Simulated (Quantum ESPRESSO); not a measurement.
## KF (Carobbiite): pressure against volume, fitted and tested on a withheld row

System: KF (Carobbiite), 1 K and 1 F in the cell, space group Fm-3m. From the study “KF (Carobbiite): from strain to phonon shift”.

Method: DFT LDA, scalar-relativistic, plane waves, PseudoDojo norm-conserving pseudopotentials (Quantum ESPRESSO 7.5). Settings shared by all rows: cutoff 92 Ry, 8×8×8 k-mesh, fixed occupations, SCF threshold 1.00e-12 Ry.

Each row is one run; the cell is scaled evenly and the fractional positions agree within 0.0002.

Results; the value marked ? is withheld (times on 4 MPI ranks of Intel Xeon Platinum 8559C (Emerald Rapids), shared host):

```csv
volume (Å³/atom),pressure (GPa),time
16.127,3.166,5.6 s
16.641,?,5.4 s
17.156,-0.007,5.3 s
17.671,-1.211,5.9 s
18.186,-2.217,5.4 s
```

**Question.** Choose a law, fit it, and give the withheld pressure (volume = 16.641 Å³/atom).

**Law.** The bulk modulus is B = −dP/d ln V, and it changes with volume, so the pressure is fitted as a parabola in u = ln(V/17.156). In symbols, P = c0 + c1 u + c2 u², with pressure in GPa.

**Fit.** Least squares on 4 rows gives c0 = -0.0019143, c1 = -44.379 and c2 = 110.34.

```csv
volume (Å³/atom),u,computed,fit,computed − fit
16.127,-0.061853,3.166,3.1652,0.0008
17.156,0,-0.007,-0.0019,-0.0051
17.671,0.029577,-1.211,-1.2180,0.0070
18.186,0.058304,-2.217,-2.2143,-0.0027
```

At V = 17.156, where u = 0, the slope gives B = −dP/d ln V = 44.4 GPa. The fit crosses zero pressure at u = -4.3e-5, V = 17.16 Å³/atom.

**Prediction.** At volume = 16.641 Å³/atom, u = -0.030478, so the law predicts 1.4532 GPa. The computed value is 1.437 GPa, 0.0162 below the prediction (1.1 % of it). The row lies between fitted rows, so this is an interpolation.

[Host names and launcher messages were left out of these logs when they were recorded.]

[Logs are printed without paths, hosts, clocks, repeated set-up lines and the standing remarks that a program may print on its own settings, such as how far it seeks lower states.]

[Hosts, paths, dates, database ids (printed as entryN), source tags and the programs' standing remarks are cut or masked in the printed files.]
